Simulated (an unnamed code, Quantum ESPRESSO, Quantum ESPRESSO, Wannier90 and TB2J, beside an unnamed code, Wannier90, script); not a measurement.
## TB2J couplings of CoNiPd2 against the force theorem without a model

Aim: the exchange couplings of CoNiPd2 from a Wannier model by TB2J, checked against a sum over the plane-wave states themselves.

Calculated with Quantum ESPRESSO, Wannier90 and TB2J, beside the unnamed code; PBE, plane waves, collinear spins.

In doubt: a PseudoDojo file used here is known to give poor structures and forces, which bears on pressures, cells, forces and phonons.

## 1. The structure

The structure is tetragonal, space group P4/mmm (No. 123). The conventional cell has a = 3.862 Å, b = 3.862 Å, c = 3.643 Å, α = 90.00°, β = 90.00°, γ = 90.00°. Nearest to Co lie 8 Pd at 2.65 Å and 4 Ni at 2.73 Å. Nearest to Ni lie 8 Pd at 2.65 Å and 4 Co at 2.73 Å. Nearest to Pd lie 4 Co at 2.65 Å and 4 Ni at 2.65 Å and 4 Pd at 2.73 Å. invented: FeNiPt2 (P4/mmm) with Pd for Pt, Co for Fe. Farther neighbours are not listed.

Invented: FeNiPt2 (P4/mmm) with Pd for Pt, Co for Fe.

 

## 2. Collinear state

Isotropic couplings come from the two spin channels of a collinear state, so this run has no spin–orbit coupling. It also sets the energy scale for the windows.

Starting order: parallel moments.

scf.in

```
&control
  calculation = 'scf', prefix = 'w', outdir = './tmp', pseudo_dir = './pseudo'
/
&system
  ibrav = 0, nat = 4, ntyp = 3
  ecutwfc = 66
  occupations = 'smearing', smearing = 'mv', degauss = 0.009996
  nbnd = 55
  nspin = 2
  starting_magnetization(1) = 0.176
  starting_magnetization(2) = 0.083
/
&electrons
  conv_thr = 1e-09, mixing_beta = 0.4, mixing_mode = 'plain', electron_maxstep = 100
/
CELL_PARAMETERS angstrom
 3.86187600 0.00000000 0.00000000
 0.00000000 3.86187600 0.00000000
 0.00000000 0.00000000 3.64336600
ATOMIC_SPECIES
 Co 1.0 Co.upf
 Ni 1.0 Ni.upf
 Pd 1.0 Pd.upf
ATOMIC_POSITIONS crystal
 Co 0.00000000 0.00000000 0.00000000
 Ni 0.50000000 0.50000000 0.00000000
 Pd 0.50000000 0.00000000 0.50000000
 Pd 0.00000000 0.50000000 0.50000000
K_POINTS automatic
 6 6 6 0 0 0
```

The run is started by

```
> OMP_NUM_THREADS=1 mpirun -n 2 pw.x -nk 2 -in scf.in > scf.out
```

Output:

```text
[excerpt: banner, timings and solver notes left out]
Program PWSCF v.7.5 starts
     bravais-lattice index     =            0
     lattice parameter (alat)  =       7.2979  a.u.
     unit-cell volume          =     366.6875 (a.u.)^3
     number of atoms/cell      =            4
     number of atomic types    =            3
     number of electrons       =        71.00
     number of Kohn-Sham states=           55
     kinetic-energy cutoff     =      66.0000  Ry
     charge density cutoff     =     264.0000  Ry
     scf convergence threshold =      1.0E-09
     mixing beta               =       0.4000
     number of iterations used =            8  plain     mixing
     Exchange-correlation= PBE
                           (   1   4   3   4   0   0   0)
     celldm(1)=   7.297888  celldm(2)=   0.000000  celldm(3)=   0.000000
     celldm(4)=   0.000000  celldm(5)=   0.000000  celldm(6)=   0.000000
     crystal axes: (cart. coord. in units of alat)
               a(1) = (   1.000000   0.000000   0.000000 )
               a(2) = (   0.000000   1.000000   0.000000 )
               a(3) = (   0.000000   0.000000   0.943419 )
     reciprocal axes: (cart. coord. in units 2 pi/alat)
               b(1) = (  1.000000  0.000000  0.000000 )
               b(2) = (  0.000000  1.000000  0.000000 )
               b(3) = (  0.000000  0.000000  1.059975 )
     PseudoPot. # 1 for Co read from file:
     ./pseudo/Co.upf
     Pseudo is Norm-conserving + core correction, Zval = 17.0
     Generated using ONCVPSP code by D. R. Hamann
     PseudoPot. # 2 for Ni read from file:
     ./pseudo/Ni.upf
     Pseudo is Norm-conserving + core correction, Zval = 18.0
     Generated using ONCVPSP code by D. R. Hamann
     PseudoPot. # 3 for Pd read from file:
     ./pseudo/Pd.upf
     Pseudo is Norm-conserving + core correction, Zval = 18.0
     Generated using ONCVPSP code by D. R. Hamann
     atomic species   valence    mass     pseudopotential
     Co               17.00     1.00000     Co( 1.00)
     Ni               18.00     1.00000     Ni( 1.00)
     Pd               18.00     1.00000     Pd( 1.00)
     Starting magnetic structure
     atomic species   magnetization
     Co              0.176
     Ni              0.083
     Pd              0.000
[... cut ...]
    16.0578  16.1142  16.5437  16.5906  16.8444  16.9361  16.9361  17.0304
    17.8732  18.2880  18.2880  18.2926  19.6685  19.8486  20.1619  20.1619
    27.4103  27.6714  27.7915  27.7915  33.5810  33.7683  35.2006  35.2006
    37.0991  37.2740  38.1497  38.1497  38.5982  38.6621  38.6621
          k =-0.5000-0.5000 0.3533 (  3320 PWs)   bands (ev):
   -84.7112 -76.1750 -65.9858 -65.9858 -44.8843 -44.8843 -44.8608 -39.2956
   -39.2590 -39.2590 -31.8517 -31.8303 -31.7188 -31.7188 -31.5948 -31.5731
    13.1538  13.1708  13.7997  13.7997  15.5838  15.5838  15.7754  15.7754
    16.1243  16.1845  17.0115  17.0818  17.4145  17.4145  17.5169  17.5213
    18.3448  18.6375  18.6375  18.7696  19.4400  19.5114  19.5114  19.5661
    25.2568  25.5259  25.6539  25.6539  35.9642  36.0129  36.6546  36.6546
    37.7107  37.7107  37.8084  38.1221  39.8406  39.9341  39.9344
          k =-0.5000-0.5000-0.5300 (  3312 PWs)   bands (ev):
   -84.7109 -76.1747 -65.9856 -65.9856 -44.8846 -44.8846 -44.8562 -39.2927
   -39.2593 -39.2593 -31.8508 -31.8298 -31.7200 -31.7200 -31.5946 -31.5730
    12.9295  12.9506  13.7583  13.7583  15.6672  15.6672  15.9674  15.9801
    15.9801  16.0271  17.1210  17.2212  18.3124  18.3124  18.3691  18.3691
    18.5235  18.6713  18.7350  18.7540  18.8110  18.8462  18.8462  18.9596
    24.4027  24.6824  24.9263  24.9263  36.1913  36.2658  36.2809  36.2809
    37.5008  37.5008  39.6950  39.9490  41.0459  41.2942  42.4459
     the Fermi energy is    18.3390 ev
!    total energy              =   -1183.37309339 Ry
     estimated scf accuracy    <          2.4E-10 Ry
     smearing contrib. (-TS)   =      -0.00048492 Ry
     internal energy E=F+TS    =   -1183.37260847 Ry
     The total energy is F=E-TS. E is the sum of the following terms:
     one-electron contribution =    -476.87727034 Ry
     hartree contribution      =     284.39304954 Ry
     xc contribution           =    -183.41321448 Ry
     ewald contribution        =    -807.47517320 Ry
     total magnetization       =     3.74 Bohr mag/cell
     absolute magnetization    =     4.06 Bohr mag/cell
     convergence has been achieved in  22 iterations
     XML data file, charge density, pseudopotentials, collected wavefunctions
     Called by init_run:
     Called by electrons:
     Called by c_bands:
     Called by *egterg:
     Called by h_psi:
                                        0.00s GPU  (    2449 calls)
     General routines
     Parallel routines
=------------------------------------------------------------------------------=
   JOB DONE.
=------------------------------------------------------------------------------=
=------------------------------------------------------------------------------=
   JOB DONE.
=------------------------------------------------------------------------------=
```

Wall time 3.5 min (2 MPI ranks of Arm Neoverse V1, shared host).

This step gave:

```
Fermi energy           : 18.34 eV
magnetization          : 3.74 μB
absolute magnetization : 4.06 μB
```

Spin moment in the sphere by atom:

```
atom  spin moment in the sphere (μB)
 Co1                            2.12
 Ni2                            0.91
 Pd3                            0.42
 Pd4                            0.42
```

The run ends ferromagnetic, in the typed pattern.

## 3. States on the Wannier mesh

This interface needs every point of a uniform mesh, without symmetry, and many empty states for the outer window.

nscf.in

```
&control
  calculation = 'nscf', prefix = 'w', outdir = './tmp', pseudo_dir = './pseudo', verbosity = 'low'
/
&system
  ibrav = 0, nat = 4, ntyp = 3
  ecutwfc = 66
  occupations = 'smearing', smearing = 'mv', degauss = 0.009996
  nbnd = 90
  nspin = 2
  starting_magnetization(1) = 0.176
  starting_magnetization(2) = 0.083
  nosym = .true., noinv = .true.
/
&electrons
  conv_thr = 1e-09, mixing_beta = 0.4, mixing_mode = 'plain', electron_maxstep = 100, diago_full_acc = .true.
/
CELL_PARAMETERS angstrom
 3.86187600 0.00000000 0.00000000
 0.00000000 3.86187600 0.00000000
 0.00000000 0.00000000 3.64336600
ATOMIC_SPECIES
 Co 1.0 Co.upf
 Ni 1.0 Ni.upf
 Pd 1.0 Pd.upf
ATOMIC_POSITIONS crystal
 Co 0.00000000 0.00000000 0.00000000
 Ni 0.50000000 0.50000000 0.00000000
 Pd 0.50000000 0.00000000 0.50000000
 Pd 0.00000000 0.50000000 0.50000000
K_POINTS crystal
64
 0.0000000000 0.0000000000 0.0000000000 0.01562500
 0.0000000000 0.0000000000 0.2500000000 0.01562500
 0.0000000000 0.0000000000 0.5000000000 0.01562500
 ... (the rest of the uniform mesh)
```

The run is started by

```
> OMP_NUM_THREADS=1 mpirun -n 2 pw.x -nk 2 -in nscf.in > nscf.out
```

Output:

```text
[excerpt: banner, timings and solver notes left out]
[banner, memory and clock lines left out]
     bravais-lattice index     =            0
     lattice parameter (alat)  =       7.2979  a.u.
     unit-cell volume          =     366.6875 (a.u.)^3
     number of atoms/cell      =            4
     number of atomic types    =            3
     number of electrons       =        71.00
     number of Kohn-Sham states=           90
     kinetic-energy cutoff     =      66.0000  Ry
     charge density cutoff     =     264.0000  Ry
[...]
new r_m :   0.2835 (alat units)  2.0693 (a.u.) for type    3
     The potential is recalculated from file :
     ./tmp/w.save/charge-density
     Starting wfcs are   38 randomized atomic wfcs +   52 random wfcs
     Band Structure Calculation
     End of band structure calculation
     Number of k-points >= 100: set verbosity='high' to print the bands.
     the Fermi energy is    18.3832 ev
     (compare with:    18.3390 eV, computed in scf)
     XML data file, pseudopotentials, collected wavefunctions
                                        0.00s GPU  (    2327 calls)
                                        0.00s GPU  (    2327 calls)
```

Elapsed: 4 min, on 2 MPI ranks; 8.1 min of CPU time.

## 4. The interface to Wannier90, spin up

Overlaps and projections are written for Wannier90; the same call with spin_component = 'down' serves the other channel.

pw2wan.in

```
&inputpp
  outdir = './tmp', prefix = 'w', seedname = 'w_up'
  write_mmn = .true., write_amn = .true., spin_component = 'up'
/
```

The run is started by

```
> OMP_NUM_THREADS=1 mpirun -n 2 pw2wannier90.x -in pw2wan.in > pw2wannier90_up.out
```

Output:

```text
[excerpt: banner, timings and solver notes left out]
[banner, memory and clock lines left out]
     Reading nscf_save data
     ./tmp/w.save/
     IMPORTANT: XC functional enforced from input :
     Exchange-correlation= PBE
                           (   1   4   3   4   0   0   0)
     Any further DFT definition will be discarded
     Please, verify this is what you really want
     Reading collected, re-writing distributed wavefunctions
      Spin CASE ( up )
  Wannier mode is: standalone
  -----------------
  *** Reading nnkp
  -----------------
[...]
[... cut ...]
    0.000000    0.500000    0.471709  2  4  1    1.000000
    0.000000    0.500000    0.471709  2  5  1    1.000000
  Reading data about k-point neighbours
  All neighbours are found
  Opening pp-files
  *** Compute  A projections
  Number of local k points =      128
  AMN calculated
  ---------------
  *** Compute  M
  ---------------
  Number of local k points =      128
  MMN calculated
  *** Orbital terms are not computed
  *** SHC terms are not computed
  ----------------
  *** Write bands
  ----------------
  *** Plot info is not printed
  *** Parity info is not printed
  ------------
  *** Stop pp
  ------------
     Internal routines:
     Internal routines:
```

Elapsed: 50 s, on 2 MPI ranks.

## 5. Subspace and localisation, spin up

Wannier90 first disentangles the subspace, then fixes the gauge.

w_up.win

```
num_wann = 36
num_bands = 74
exclude_bands = 1-16
dis_win_max = 66.08
dis_froz_max = 21.34
dis_num_iter = 200
dis_conv_tol = 1e-7
dis_mix_ratio = 0.8
num_iter = 100
conv_tol = 1e-6
conv_window = 4
num_print_cycles = 50
guiding_centres = true
write_hr = true
write_xyz = true
begin projections
f=0.000000,0.000000,0.000000:s;p;d
f=0.500000,0.500000,0.000000:s;p;d
f=0.500000,0.000000,0.500000:s;p;d
f=0.000000,0.500000,0.500000:s;p;d
end projections
begin unit_cell_cart
ang
 3.86187600 0.00000000 0.00000000
 0.00000000 3.86187600 0.00000000
 0.00000000 0.00000000 3.64336600
end unit_cell_cart
begin atoms_frac
Co 0.00000000 0.00000000 0.00000000
Ni 0.50000000 0.50000000 0.00000000
Pd 0.50000000 0.00000000 0.50000000
Pd 0.00000000 0.50000000 0.50000000
end atoms_frac
mp_grid = 4 4 4
begin kpoints
 0.0000000000 0.0000000000 0.0000000000
 0.0000000000 0.0000000000 0.2500000000
 0.0000000000 0.0000000000 0.5000000000
 ... (the rest of the uniform mesh)
end kpoints
```

The run is started by

```
> OMP_NUM_THREADS=1 mpirun -n 2 wannier90.x w_up > wannier90_up.out
```

Output:

```text
[excerpt: banners, tables of k-points and intermediate centres left out]
                                    SYSTEM
                                    ------
                              Lattice Vectors (Ang)
                    a_1     3.861876   0.000000   0.000000
                    a_2     0.000000   3.861876   0.000000
                    a_3     0.000000   0.000000   3.643366
                   Unit Cell Volume:      54.33747  (Ang^3)
                        Reciprocal-Space Vectors (Ang^-1)
                    b_1     1.626977   0.000000   0.000000
[...]
 All done: wannier90 exiting
```

Read from the output:

```yaml
gauge_invariant_spread: 21.79 Å²
diagonal_spread: 0.01422 Å²
off_diagonal_spread: 13.08 Å²
total_spread: 34.89 Å²
```

Interpolated by postw90 (geninterp) along a path through the zone, the model misses the run's bands near the Fermi energy by 10 meV r.m.s. (55 meV at most).

## 6. Subspace and localisation, spin down

w_dn.win is the same file as w_up.win; the overlaps are those of the other spin channel.

The run is started by

```
> OMP_NUM_THREADS=1 mpirun -n 2 wannier90.x w_dn > wannier90_dn.out
```

Output:

```text
[excerpt: banners, tables of k-points and intermediate centres left out]
                                    SYSTEM
                                    ------
                              Lattice Vectors (Ang)
                    a_1     3.861876   0.000000   0.000000
                    a_2     0.000000   3.861876   0.000000
                    a_3     0.000000   0.000000   3.643366
                   Unit Cell Volume:      54.33747  (Ang^3)
                        Reciprocal-Space Vectors (Ang^-1)
                    b_1     1.626977   0.000000   0.000000
[...]
 All done: wannier90 exiting
```

Read from the output:

| Item | Value |
| --- | --- |
| gauge-invariant spread | 22.06 Å² |
| diagonal spread | 0.01364 Å² |
| off-diagonal spread | 13.27 Å² |
| total spread | 35.35 Å² |

Interpolated by postw90 (geninterp) along a path through the zone, the model misses the run's bands near the Fermi energy by 8.2 meV r.m.s. (61 meV at most).

(Continued in part 2 of 2.)

[Logs and program files are shortened in this print: banners, set-up blocks, solver, clock and traceback lines can be left out without a mark of their own.]

[Logs are printed without paths, hosts, clocks, repeated set-up lines and the standing remarks that a program may print on its own settings, such as how far it seeks lower states.]

[Hosts, paths, dates, database ids (printed as entryN), source tags and the programs' standing remarks are cut or masked in the printed files.]

[Where a cell is said to come from a database of computed structures, the database is the Materials Project.]

[Lattice constants of own cells that a recipe calls measured were typed without a cited source.]
